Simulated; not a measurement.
# Charge state 0 of H_i (antibonding, by C) in C (Fd-3m), part 2 of 2

Aim: the structure, spin and electronic states of H_i (antibonding, by C) in C (Fd-3m) with charge 0. The model is a cell of 128 host atoms with 1 H put in.

Plane-wave PAW DFT, PBEsol; relaxation and single points of a defect supercell.

So far: The structure; Geometry, PBEsol.

### 3. Single point

Level of this step: plane-wave PAW DFT, PBEsol; single point of a neutral defect supercell on the structure relaxed with PBEsol.

The relaxed structure is kept and the sampling changed to a 2×2×2 shifted mesh. This run also reports how far each state near the gap is spread, and the spin density at the nuclei.

The sampling is now a 2×2×2 shifted mesh.

Contents of q0_M1.point/input.yaml:

```yaml
crystal:
  checkpoint: "../q0_M1.relax.run"
  host: checkpoint
basis:
  ecutwfc: 420
  xc_grid: 2
hamiltonian:
  xc: pbesol
kpoints:
  mp_grid: { grid: [2, 2, 2], shift: [0.5, 0.5, 0.5] }
magnetization:
  spin_polarized: true
  initial_magnetization: 1
  spin_locking: { lock_magnetization: hard }
scf:
  occupations: { method: fermi_dirac, width: 0.01 }
  max_iter: 60
output:
  forces: true
  eigenvalues: true
  charged_corrections:
    epsilon: 5.87
    static_epsilon: 5.87
    defect_position: [0.634029, 0.455324, 0.455324]
  eigenstates: { localisation: true }
  populations: true
  efg: {}
checkpoint:
  read: "../q0_M1.relax.run"
  write: "../q0_M1.point.run"
  compress: false
  write_wavefunctions: false
  write_every: 100000
```

The run is started by

```console
$ dft run input.yaml --threads 8 --pin off --max-ram 22609MiB --backend cpu --events-out ev --progress --plain --runs-dir out
```

Numbers of over 12 decimals in the logs are rounded to 6 here.

The program printed:

```text
[...]
crystal.checkpoint: the structure is that of <dir>, a `relax` run, at its step 6: its result, under pbesol at a charge of 0 e; 129 atoms read, 0 with a starting moment; crystal.structure_sha256 for this input is
[...]
Crystal: 129 atoms, lattice volume = 718.125 Å³
Basis set: ecut = 420 eV, 14163 PW (Γ), exchange–correlation on 144×144×144 points (8 copies of the dense FFT grid, shifted against one another)
Bands: 386, of which v1, the nominal top of the filled ones, is band 257 counted from 1 (256 counted from 0)
Symmetry: 1 space group operations
[...]
k-points: 4 of 8 (time reversal used)
[...]
Starting moments: Σ|m| = 1 μB on 129 of 129 sites; this step starts from the density that it was given
[...]
iter 1 solved again at ethr=4.95e-6 eV; its pass at ethr=3.10e-3 eV (dr2=2.54e-2 eV) is discarded
[...]
SCF iter   6: F=-31583.156478 eV  HF=-31583.156478 eV  |F-HF|=1.96e-9  |Δ(HF+E_count)|=   4.30e-9  Δρ=7.90e-7 (↑6.83e-7 ↓7.90e-7)  dr2=8.75e-9  dr2_m=3.35e-10  M=1.000 μB ∫|m|=1.066 μB  ethr=1.95e-11  ⟨swp⟩=9.1  Hψ=11134  notcnv=0
SCF 1 converged in 6 iterations: F = -31583.156478 eV  dr2 = 8.75e-9
[...]
SCF converged after 6 iterations
Stability checked in part: among states of this total moment the steps that led to this state did not find it unstable. No probe was made; neither looks for a lower state of another moment (fixed_total_moment; see scf.lower_state_search)
Magnetization: 1.0000 μB (257.0000 up, 256.0000 down)
Absolute magnetization: 1.0669 μB (∫|ρ↑−ρ↓|, with the PAW one-centre terms)
[...]
Per-site moments (μB) at R_I (Å): [(4.402244883833295e-5, 0.634385), (3.0440191528727336e-5, 0.634405), (0.0002374, 0.634119), [... 126 left out ...]
Free energy (F): -31583.156478 eV
[...]
Internal energy: -31583.156478 eV  (E = F + TS)
E sigma→0 (E₀):  -31583.156478 eV
Fermi energy:    16.182167 (↑ 16.782423, ↓ 14.968413) eV
[...]
--- Forces (eV/Å), atoms counted from 1 ---
  atom   1  C      0.03597882     0.03379005     0.03423207
  atom   2  C     -0.03393584    -0.03527007    -0.03587691
  [... 75 atoms left out ...]
  atom  78  C     -0.05066452    -0.04914617    -0.09695554
  [... 5 atoms left out ...]
  atom  84  C     -0.05117398    -0.10350555    -0.05110409
  atom  85  C      0.06671180     0.00475442     0.00081056
  atom  86  C     -0.00915029    -0.01558304    -0.01720220
  [... 21 atoms left out ...]
  atom 108  C     -0.10022169    -0.05031177    -0.05220630
  atom 109  C      0.00009912     0.07095729    -0.00289723
  [... 5 atoms left out ...]
  atom 115  C      0.00133057     0.00241732     0.06601605
  atom 116  C     -0.01597992    -0.01695074    -0.00672901
  atom 117  C      0.03466820     0.03479368     0.03172649
  [... 11 atoms left out ...]
  atom 129  H      0.02797592     0.02443139     0.02799162
  max |Σ_I F_I| component: 1.76e-6 eV/Å
--- PAW observables at the nuclei: V_zz in 10²¹ V/m², potentials from the cell's mean, atoms counted from 1 ---
  [... 154 lines on atoms farther from the defect left out ...]
  atom  78  C  V_zz =    -0.345972   η = 0.5191   by run symmetry: allowed
            electrostatic potential = -419.179188 V   contact ρ = 859.415139 e/Å³   contact ρ_s (e/Å³): all electrons +0.408864, valence +0.418773
  [... 10 lines on atoms farther from the defect left out ...]
  atom  84  C  V_zz =    -0.344001   η = 0.5201   by run symmetry: allowed
[...]
atom  85  C  V_zz =    -0.016016   η = 0.0737   by run symmetry: allowed
[...]
atom  86  C  V_zz =    -0.345422   η = 0.5750   by run symmetry: allowed
[...]
atom 108  C  V_zz =    -0.344876   η = 0.5185   by run symmetry: allowed
[...]
atom 109  C  V_zz =    -0.014761   η = 0.1000   by run symmetry: allowed
[...]
atom 115  C  V_zz =    -0.016161   η = 0.0539   by run symmetry: allowed
[...]
atom 116  C  V_zz =    -0.344437   η = 0.5750   by run symmetry: allowed
[...]
atom 117  C  V_zz =    -0.020842   η = 0.0644   by run symmetry: allowed
[...]
atom 129  H  V_zz =    -0.013324   η = 0.1709   by run symmetry: allowed
[...]
--- Band table (eV; the first three rows and the last of 8) ---
[...]
[... further k-points left out ...]
--- Löwdin populations: 129 sites ---
  site symbol       q [e]    m [muB]
     0      C      3.9872     0.0001
     1      C      3.9875     0.0002
  [... 75 atoms left out ...]
    77      C      3.9900     0.0328
  [... 5 atoms left out ...]
    83      C      3.9900     0.0326
    84      C      4.0112     0.0020
    85      C      3.9901     0.0323
  [... 21 atoms left out ...]
   107      C      3.9900     0.0328
   108      C      4.0113     0.0019
  [... 5 atoms left out ...]
   114      C      4.0112     0.0020
   115      C      3.9901     0.0323
   116      C      4.0108     0.0015
  [... 11 atoms left out ...]
   128      H      0.8266     0.4615
  spilling = 0.003284 (of n_electrons = 513.000000)
```

Run time: 3 min. Hardware: 8 threads of Arm Neoverse V2, shared host; peak memory 9.2 GiB; 17 min of CPU time.

Under PBEsol at a 2×2×2 shifted mesh the largest force component on this structure is 0.10 eV/Å, so it isn't at rest in these settings.

States next to the filling edge at the first k-point, on the run's own zero (eigenstates.tsv). The participation number counts the atoms that a state is spread over, of 129; bands count from 0.

| spin | band | energy (eV) | occupation | participation | largest share on | share |
| --- | --- | --- | --- | --- | --- | --- |
| down | 250 | 12.003 | 1.00 | 94.9 | C33 | 0.02 |
| down | 251 | 12.265 | 1.00 | 128.2 | C24 | 0.01 |
| down | 252 | 12.265 | 1.00 | 128.2 | C128 | 0.01 |
| down | 253 | 12.787 | 1.00 | 128.2 | C117 | 0.01 |
| down | 254 | 13.301 | 1.00 | 128.2 | C85 | 0.01 |
| down | 255 | 13.301 | 1.00 | 128.2 | C109 | 0.01 |
| down | 256 | 16.629 | 0.00 | 10.3 | H129 | 0.29 |
| down | 257 | 18.036 | 0.00 | 127.8 | C78 | 0.01 |
| down | 258 | 18.036 | 0.00 | 127.8 | C84 | 0.01 |
| down | 259 | 18.052 | 0.00 | 124.4 | C117 | 0.01 |
| down | 260 | 18.092 | 0.00 | 122.3 | C109 | 0.01 |
| up | 251 | 12.257 | 1.00 | 128.2 | C24 | 0.01 |
| up | 252 | 12.258 | 1.00 | 128.2 | C7 | 0.01 |
| up | 253 | 12.779 | 1.00 | 128.1 | C117 | 0.01 |
| up | 254 | 13.293 | 1.00 | 128.1 | C127 | 0.01 |
| up | 255 | 13.293 | 1.00 | 128.2 | C23 | 0.01 |
| up | 256 | 15.498 | 1.00 | 7.5 | H129 | 0.35 |
| up | 257 | 18.027 | 0.00 | 127.8 | C78 | 0.01 |
| up | 258 | 18.027 | 0.00 | 127.8 | C84 | 0.01 |
| up | 259 | 18.043 | 0.00 | 124.5 | C117 | 0.01 |
| up | 260 | 18.084 | 0.00 | 122.3 | C109 | 0.01 |
| up | 261 | 18.084 | 0.00 | 122.3 | C115 | 0.01 |

Under PBEsol at the first k-point of a 2×2×2 shifted mesh, the highest filled state is spin up, spread over 7 of 129 atoms, and the lowest empty one, 1.13 eV above it, is spin down, spread over 10 of 129 atoms.

Valence electrons by atom (Löwdin), nearest atoms first, with the excess over far atoms of the same element, which can also hold differences between inequivalent host sites (the log counts sites from 0):

| atom | distance from the centre (Å) | electrons | excess |
| --- | --- | --- | --- |
| H129 | 0.43 | 0.827 | - |
| C85 | 1.12 | 4.011 | 0.024 |
| C84 | 1.59 | 3.990 | 0.003 |
| C78 | 1.59 | 3.990 | 0.003 |
| C86 | 1.60 | 3.990 | 0.003 |
| C109 | 1.74 | 4.011 | 0.024 |
| C115 | 1.74 | 4.011 | 0.024 |
| C117 | 1.74 | 4.011 | 0.024 |

The largest moments in the atoms' spheres: H129 0.36, C102 0.03, C54 0.02, C114 0.02, C118 0.02, C78 0.02 μB.

Isotropic hyperfine couplings from the contact spin densities (Fermi contact term with core polarisation, no dipolar part), the largest:

| atom | isotope | distance from the centre (Å) | contact spin density (e/Å³) | A (MHz) |
| --- | --- | --- | --- | --- |
| H129 | 1H | 0.43 | 1.82 | 1208.1 |
| C78 | 13C | 1.59 | 0.409 | 68.1 |
| C108 | 13C | 2.08 | 0.409 | 68.1 |
| C84 | 13C | 1.59 | 0.407 | 67.8 |
| C110 | 13C | 2.08 | 0.400 | 66.6 |
| C86 | 13C | 1.60 | 0.398 | 66.3 |
| C116 | 13C | 2.08 | 0.398 | 66.3 |
| C102 | 13C | 3.26 | 0.336 | 55.9 |
| C114 | 13C | 3.26 | 0.334 | 55.6 |
| C54 | 13C | 2.66 | 0.334 | 55.6 |

### 4. What came out

```json
{
  "charge": "0",
  "total moment": "1.00 μB, locked in the input",
  "energy gained in the first finished relaxation of this state as set up": "8.15 eV, from the start as set up",
  "largest displacement from the places given at the start": "0.43 Å",
  "neighbours of H129": "C 1.54, C 1.54, C 1.54, C 1.55, C 1.80, C 1.80, C 1.80, C 1.81, C 1.81, C 1.81 Å",
  "highest filled state at the first k-point": "spin up, spread over 7 of 129 atoms",
  "lowest empty state at the first k-point": "1.13 eV above it, spin down, spread over 10 of 129 atoms",
  "largest moment in an atom's sphere": "0.36 μB on H129",
  "largest contact hyperfine coupling": "1208 MHz (1H, H129)"
}
```

What this shows: At charge 0 the cell relaxes by 8.15 eV from its start (a figure that depends in part on that start) in its first finished relaxation; after the last one (PBEsol) atoms stand up to 0.43 Å from the places given at the start; at the first k-point the highest filled state is spread over 7 of 129 atoms and the lowest empty one lies 1.13 eV above it. place-levels (PBEsol) holds charge 0 at 1 μB, and puts (+1/0) at 2.09 eV and (0/−1) at 3.29 eV above the valence top, with a gap of 4.02 eV. The energy fell by 8.151 eV from the randomly displaced start; against the sites as typed, H129 ends farthest off, by 0.43 Å, once the mean shift is taken out. What this leaves open: PBEsol makes the gap too small and tends to spread out bound carriers; force components of up to 0.10 eV/Å remain in a run at the final settings.

[Logs are printed without paths, hosts, clocks, repeated set-up lines and the standing remarks that a program may print on its own settings, such as how far it seeks lower states.]

[Hosts, paths, dates, database ids (printed as entryN), source tags and the programs' standing remarks are cut or masked in the printed files.]

[A defect's name tells the site on which it was built; relaxed atoms can leave that site.]

[For some hosts the program warned that the k-mesh of the response run may be too coarse for force constants and the static dielectric constant; such warnings are not shown here.]
